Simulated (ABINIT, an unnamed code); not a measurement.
Two runs on LiBr (Fm-3m).

Symmetry: Fm-3m, No. 225, cubic system. Conventional cell: a = 5.501 Å, b = 5.501 Å, c = 5.501 Å, α = 90.00°, β = 90.00°, γ = 90.00°. Li has 6 Br at 2.75 Å nearest. Nearest to Br lie 6 Li at 2.75 Å. Farther neighbours and most contacts between anions are not listed.

```xyz
2
Lattice="0.0000 2.7507 2.7506 2.7506 0.0000 2.7506 2.7506 2.7507 0.0000" Properties=species:S:1:pos:R:3 pbc="T T T"
Li    0.0000    0.0000    0.0000
Br    2.7506    2.7507    2.7506
```

The cell and positions come from the Crystallography Open Database and are kept as given unless a step says otherwise.

The first (ABINIT, G0W0 on PBE, norm-conserving files, 4×4×4 mesh, 55 bands, screening to 141.5 eV, Godby-Needs plasmon pole) moved the gap on the mesh from 4.94 eV to 6.95 eV.

Q: What gap does the second give (unnamed code, G0W0 on PBE, norm-conserving files, 4×4×4 mesh, 55 bands, screening to 141.5 eV, contour deformation)?

6.95 eV, that is +0.003 eV from the first. These two treatments agree here; that need not hold for other pole counts or grids.

In the G0W0 run levels were corrected at 1 k point alone, so a gap called «on the mesh» is the least over those, and an edge elsewhere would be missed.

The 4×4×4 mesh is coarse for this cell (its supercell is 16 Å along the shortest edge). The RPA ε∞ on it, from the PBE start, is 3.32; such meshes misread the long-range screening, most where the gap is narrow.

Wall times in the study that this comes from, which may hold more runs than are used here (PBE, LiBr, 2 atoms), all on 1 thread of Arm Neoverse V2, shared host:

| program | run | k-mesh | cutoff | bands | empty bands | screening cutoff | frequencies | wall time |
| --- | --- | --- | --- | --- | --- | --- | --- | --- |
| unnamed code | G0W0 | 4×4×4 | 898 eV | – | 50 | 141.5 eV | contour deformation | 6.2 s |

Each time is that of one step. Some steps read the files of earlier runs, which need not all be listed here.

[Paths, hosts, dates, memory and timing lines, banners, echoed tables and standing remarks are left out of the program output.]

[Logs are printed without paths, hosts, clocks, repeated set-up lines and the standing remarks that a program may print on its own settings, such as how far it seeks lower states.]

[Runs of the session that timed out or met a known fault of the program may be left out.]

[Hosts, paths, dates, database ids (printed as entryN), source tags and the programs' standing remarks are cut or masked in the printed files.]

[G0W0 gaps are taken among the corrected bands and points alone; a level outside them can change the order at an edge.]

[Where the unnamed code stands beside ABINIT at settings called matched, ABINIT's density can come from a denser mesh and the files from another edition; pairs whose starting gaps differed by over 0.03 eV were left out, so agreement reads better than it is.]
